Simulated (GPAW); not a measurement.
## AlGaN2 (P-4m2): changed settings of a GW run in GPAW

A base run on AlGaN2 (P-4m2), then changed inputs.

Program: GPAW 26.7.0. Level of theory: LDA and many-body steps on it, plane waves. Results are calculated unless marked as measured.

## 1. Set-up

The structure is tetragonal, space group P-4m2 (No. 115). The conventional cell has a = 3.141 Å, b = 3.141 Å, c = 4.424 Å, α = 90.00°, β = 90.00°, γ = 90.00°. Al has 4 N at 1.89 Å nearest. Ga has 4 N at 1.95 Å nearest. Nearest to N lie 2 Al at 1.89 Å and 2 Ga at 1.95 Å. Farther neighbours and most contacts between anions are not listed.

As a file:

```cif
data_structure
_symmetry_space_group_name_H-M 'P 1'
_symmetry_Int_Tables_number 1
_cell_length_a 3.1409
_cell_length_b 3.1409
_cell_length_c 4.4238
_cell_angle_alpha 90.000
_cell_angle_beta 90.000
_cell_angle_gamma 90.000
_cell_volume 43.64
loop_
_atom_site_label
_atom_site_type_symbol
_atom_site_fract_x
_atom_site_fract_y
_atom_site_fract_z
_atom_site_occupancy
Al1 Al 0.50000 0.50000 0.50000 1
Ga2 Ga 0.00000 0.00000 0.00000 1
N3 N 0.50000 0.00000 0.73826 1
N4 N 0.00000 0.50000 0.26174 1
```

The cell and positions are those that the Materials Project relaxed with its own functionals (PBE, PBE+U or r2SCAN), kept fixed.

## 2. Base

This step: GPAW 26.7.0; G0W0 on LDA, plane waves, PAW.

G0W0 replaces the xc potential by the self-energy, built once from these orbitals. Only a window of levels is corrected, while the sums run over the empty bands that the input names.

Contents of run.py:

```python
import json
import numpy as np
from gpaw.mpi import world
from gpaw.response.g0w0 import G0W0

gw = G0W0('full.gpw',
    filename='gw',
    kpts=[0],
    bands=(6, 10),
    ecut=60,
    nbands=46,
    integrate_gamma='WS',
    ppa=True)
gw.calculate()
res = {mode: {k: v for k, v in r.items() if k != 'sigma_eskwn'}
       for mode, r in gw.all_results.items()}

if world.rank == 0:
    with open('result.json', 'w') as f:
        json.dump(res, f, default=lambda x: x.tolist())
```

Started as:

```bash
mpirun -n 4 gpaw python run.py
```

Numbers of over 12 decimals in the logs are rounded to 6 here.

The log of the run:

```text
Using integrator: PointIntegrator
FrequencyGridDescriptor(from 0.000+0.000j to 0.000+27.211j eV, 2 points)
Nonperiodic BCs:  [False False False]
Using integrator: PointIntegrator
FrequencyGridDescriptor(from 0.000+0.000j to 0.000+27.211j eV, 2 points)
Nonperiodic BCs:  [False False False]
  ___  _ _ _
 |   || | | |
 | | || | | |
 |__ ||_____|
 |___|

BZ k-points: Symmetries present (total): 8

  [... matrices ...]
64 k-points: 4 x 4 x 4 Monkhorst-Pack grid + [1/8,1/8,1/8]
18 k-points in the irreducible part of the Brillouin zone
       k-points in crystal coordinates                weights
   0:     0.00000000    0.00000000    0.00000000          1/64
   1:     0.00000000    0.00000000    0.25000000          2/64
   2:     0.00000000    0.00000000    0.50000000          1/64
   3:     0.25000000    0.00000000    0.00000000          4/64
   4:     0.25000000    0.00000000    0.25000000          8/64
   5:     0.25000000    0.00000000    0.50000000          4/64
   6:     0.25000000    0.25000000    0.00000000          4/64
   7:     0.25000000    0.25000000    0.25000000          8/64
   8:     0.25000000    0.25000000    0.50000000          4/64
   9:     0.50000000    0.00000000    0.00000000          2/64
          ...
  17:     0.50000000    0.50000000    0.50000000          1/64

Distributing spins, k-points and bands (1 x 1 x 4) over 4 processes
Number of blocks: 1

Quasi particle states:
k-points (IBZ indices): [0]
Band range: (6, 10)
  [... matrices ...]
Computational parameters:
Plane wave cut-off: 60 eV
Number of bands: 46
Coulomb cutoff: None
Broadening: 0.1 eV

fxc modes: GW
Kernel: RPA
Using Godby-Needs plasmon-pole approximation:
  Fitting energy: i*E0, E0 = 1.000 Hartree
Summing all q:

Calculating screened Coulomb potential
No Coulomb truncation
FrequencyGridDescriptor(from 0.000+0.000j to 0.000+27.211j eV, 2 points)
Removing empty qpoint cache files...

Calculating chi0 body with:
    Ground state adapter containing:
    Number of spins: 1
    Number of kpoints: 64
    Number of irreducible kpoints: 18
    Number of completely occupied states: 8
    Number of partially occupied states: 8
    Occupied states memory: 0.98876953125 M / cpu

    Linear response parametrization:
    q_c: [0.0, 0.0, 0.0]
    Number of frequency points: 2
    Planewave cutoff: 60.0
    Number of bands: 46
    Number of planewaves: 37
    Broadening (eta): 1e-06
    comm.size: 4
    kncomm.size: 4
    blockcomm.size: 1

    Memory estimate of potentially large arrays:
        chi0_wGG: 0.041779 M / cpu
Integrating chi0 body.

Symmetries of q_c:
    Direct symmetries (Uq -> q): 8
    Indirect symmetries (TUq -> q): 8
In total 16 allowed symmetries.

  [... matrices ...]
18 groups of equivalent kpoints. 71.875% reduction.

Integral kind: response function
Integrating chi0 head and wings.

Symmetries of q_c:
    Direct symmetries (Uq -> q): 8
    Indirect symmetries (TUq -> q): 8
In total 16 allowed symmetries.

  [... matrices ...]
18 groups of equivalent kpoints. 71.875% reduction.

Integral kind: response function wings

Calculating chi0 body with:
    Ground state adapter containing:
    Number of spins: 1
    Number of kpoints: 64
    Number of irreducible kpoints: 18
    Number of completely occupied states: 8
    Number of partially occupied states: 8
    Occupied states memory: 0.98876953125 M / cpu

    Linear response parametrization:
[... the further q-points ...]

Results:
f:      Occupation numbers
eps:     KS-eigenvalues [eV]
vxc:     KS vxc [eV]
exx:     Exact exchange [eV]
sigma:   Self-energies [eV]
dsigma:  Self-energy derivatives
Z:       Renormalization factors
qp:      QP-energies [eV]

k-point 0 (0): (0.000, 0.000, 0.000)                GW
band       f     eps     vxc     exx   sigma  dsigma       Z      qp
                                                                   GW
   6   1.000   5.908 -18.510 -21.993   3.558  -0.259   0.794   5.968
   7   1.000   5.908 -18.510 -21.992   3.558  -0.259   0.794   5.968
   8   0.000   8.840 -15.637 -10.895  -3.158  -0.214   0.824  10.145
   9   0.000   9.436 -12.551  -7.924  -3.460  -0.199   0.834  10.409
```

It took 12 s on 4 MPI ranks of Arm Neoverse V2, shared host; peak memory 1.1 GiB; 47 s of CPU time.

Numbers from this step:

| Item | Value |
| --- | --- |
| G0W0 gap on the points computed | 4.177 eV |
| least direct G0W0 gap on the computed points | 4.177 eV |
| Z at the valence top | 0.7943 |
| Z at the conduction bottom | 0.8237 |
| starting gap on the mesh | 2.933 eV |
| k of the valence top | 0, 0, 0 |
| k of the conduction bottom | 0, 0, 0 |

The gap on the mesh goes from 2.93 eV to 4.18 eV, a correction of +1.24 eV.

## 3. Fit frequency of the plasmon pole

run.py, as its differences from that of step 2:

```diff
@@ -9,6 +9,7 @@
     bands=(6, 10),
-    ecut=60,
-    nbands=46,
+    ecut=80,
+    nbands=70,
     integrate_gamma='WS',
-    ppa=True)
+    ppa=True,
+    E0=5.0)
 gw.calculate()
```

Started as:

```bash
mpirun -n 4 gpaw python run.py
```

The log of the run:

```text
Using integrator: PointIntegrator
FrequencyGridDescriptor(from 0.000+0.000j to 0.000+5.000j eV, 2 points)
Nonperiodic BCs:  [False False False]
Using integrator: PointIntegrator
FrequencyGridDescriptor(from 0.000+0.000j to 0.000+5.000j eV, 2 points)
Nonperiodic BCs:  [False False False]
  ___  _ _ _
 |   || | | |
 | | || | | |
 |__ ||_____|
 |___|

BZ k-points: Symmetries present (total): 8

  [... matrices ...]
64 k-points: 4 x 4 x 4 Monkhorst-Pack grid + [1/8,1/8,1/8]
18 k-points in the irreducible part of the Brillouin zone
       k-points in crystal coordinates                weights
   0:     0.00000000    0.00000000    0.00000000          1/64
   1:     0.00000000    0.00000000    0.25000000          2/64
   2:     0.00000000    0.00000000    0.50000000          1/64
[...]
9:     0.50000000    0.00000000    0.00000000          2/64
          ...
  17:     0.50000000    0.50000000    0.50000000          1/64

Distributing spins, k-points and bands (1 x 1 x 4) over 4 processes
Number of blocks: 1

Quasi particle states:
k-points (IBZ indices): [0]
Band range: (6, 10)
  [... matrices ...]
Computational parameters:
Plane wave cut-off: 80 eV
Number of bands: 70
Coulomb cutoff: None
Broadening: 0.1 eV

fxc modes: GW
Kernel: RPA
Using Godby-Needs plasmon-pole approximation:
  Fitting energy: i*E0, E0 = 0.184 Hartree
Summing all q:

Calculating screened Coulomb potential
No Coulomb truncation
FrequencyGridDescriptor(from 0.000+0.000j to 0.000+5.000j eV, 2 points)
Removing empty qpoint cache files...

Calculating chi0 body with:
    Ground state adapter containing:
    Number of spins: 1
    Number of kpoints: 64
    Number of irreducible kpoints: 18
    Number of completely occupied states: 8
    Number of partially occupied states: 8
    Occupied states memory: 0.98876953125 M / cpu

    Linear response parametrization:
    q_c: [0.0, 0.0, 0.0]
    Number of frequency points: 2
    Planewave cutoff: 80.0
    Number of bands: 70
    Number of planewaves: 67
    Broadening (eta): 1e-06
    comm.size: 4
    kncomm.size: 4
    blockcomm.size: 1

    Memory estimate of potentially large arrays:
        chi0_wGG: 0.136993 M / cpu
Integrating chi0 body.

Symmetries of q_c:
    Direct symmetries (Uq -> q): 8
    Indirect symmetries (TUq -> q): 8
In total 16 allowed symmetries.

  [... matrices ...]
18 groups of equivalent kpoints. 71.875% reduction.

Integral kind: response function
Integrating chi0 head and wings.

Symmetries of q_c:
    Direct symmetries (Uq -> q): 8
    Indirect symmetries (TUq -> q): 8
In total 16 allowed symmetries.

  [... matrices ...]
18 groups of equivalent kpoints. 71.875% reduction.

Integral kind: response function wings

Calculating chi0 body with:
    Ground state adapter containing:
    Number of spins: 1
    Number of kpoints: 64
    Number of irreducible kpoints: 18
    Number of completely occupied states: 8
    Number of partially occupied states: 8
    Occupied states memory: 0.98876953125 M / cpu

    Linear response parametrization:
[... the further q-points ...]

Results:
f:      Occupation numbers
eps:     KS-eigenvalues [eV]
vxc:     KS vxc [eV]
exx:     Exact exchange [eV]
sigma:   Self-energies [eV]
dsigma:  Self-energy derivatives
Z:       Renormalization factors
qp:      QP-energies [eV]

k-point 0 (0): (0.000, 0.000, 0.000)                GW
band       f     eps     vxc     exx   sigma  dsigma       Z      qp
                                                                   GW
   6   1.000   5.908 -18.510 -21.993   3.406  -0.311   0.763   5.849
   7   1.000   5.908 -18.510 -21.992   3.406  -0.311   0.763   5.849
   8   0.000   8.840 -15.637 -10.895  -3.160  -0.256   0.796  10.099
   9   0.000   9.436 -12.551  -7.924  -3.474  -0.235   0.810  10.369
```

It took 16 s on 4 MPI ranks; peak memory 1.2 GiB; 64 s of CPU time.

Numbers from this step:

```
G0W0 gap on the points computed              : 4.250 eV
least direct G0W0 gap on the computed points : 4.250 eV
Z at the valence top                         : 0.7630
Z at the conduction bottom                   : 0.7960
starting gap on the mesh                     : 2.933 eV
k of the valence top                         : 0, 0, 0
k of the conduction bottom                   : 0, 0, 0
```

Against G0W0 in GPAW (4×4×4 mesh, 46 bands, screening to 60 eV, Godby-Needs plasmon pole), the gap moves by +0.073 eV.

## 4. Unknown treatment of q = 0

run.py, as its differences from that of step 3:

```diff
@@ -11,5 +11,4 @@
     nbands=70,
-    integrate_gamma='WS',
-    ppa=True,
-    E0=5.0)
+    integrate_gamma='analytic',
+    ppa=True)
 gw.calculate()
```

Started as:

```bash
mpirun -n 4 gpaw python run.py
```

The log of the run:

```text

--- the script ended with ---
KeyError: 'analytic'
```

Run time: 11 s. Hardware: 4 MPI ranks; peak memory 0.49 GiB.

The run stopped with an error after 11 s.

The fault put into this input: unknown treatment of q = 0.

## 5. Side by side

Times are wall times on 4 MPI ranks of Arm Neoverse V2, shared host, good to a factor of about two.

```
                              run   mesh  bands  screening cutoff (eV)  DFT gap (eV)  gap on the mesh (eV)  direct (eV)  time
                             base  4×4×4     46                     60         2.933                 4.177        4.177  12 s
fit frequency of the plasmon pole  4×4×4     70                     80         2.933                 4.250        4.250  16 s
```

## 6. Summary of results

```yaml
base: 4.177 eV
fit_frequency_of_the_plasmon_pole: 4.250 eV
known_limits: not at the basis limit; no spin-orbit coupling; coarse k mesh
```

Fit frequency of the plasmon pole: +0.073 eV against base (keys changed: ecut_chi, nbands and E0; the shift is their joint effect). Bands and cutoff are finite, so the gap is not at the basis limit. The miss can reach some tenths of an eV and take either sign; the mesh is an error of its own. These stock PAW sets were not made for GW; the filled d or f shell of Ga lies in the frozen core, which bears on start and correction. In the G0W0 runs levels were corrected at 1 k point alone, so a gap called «on the mesh» is the least over those, and an edge elsewhere would be missed. The 4×4×4 mesh is coarse for this cell, which bears on the long-range parts of exchange and screening. The many-body steps are scalar-relativistic: spin-orbit coupling is not in them.

[Paths, hosts, dates, memory and timing lines, banners, echoed tables and standing remarks are left out of the program output.]

[Logs are printed without paths, hosts, clocks, repeated set-up lines and the standing remarks that a program may print on its own settings, such as how far it seeks lower states.]

[Runs of the session that timed out or met a known fault of the program may be left out.]

[Hosts, paths, dates, database ids (printed as entryN), source tags and the programs' standing remarks are cut or masked in the printed files.]
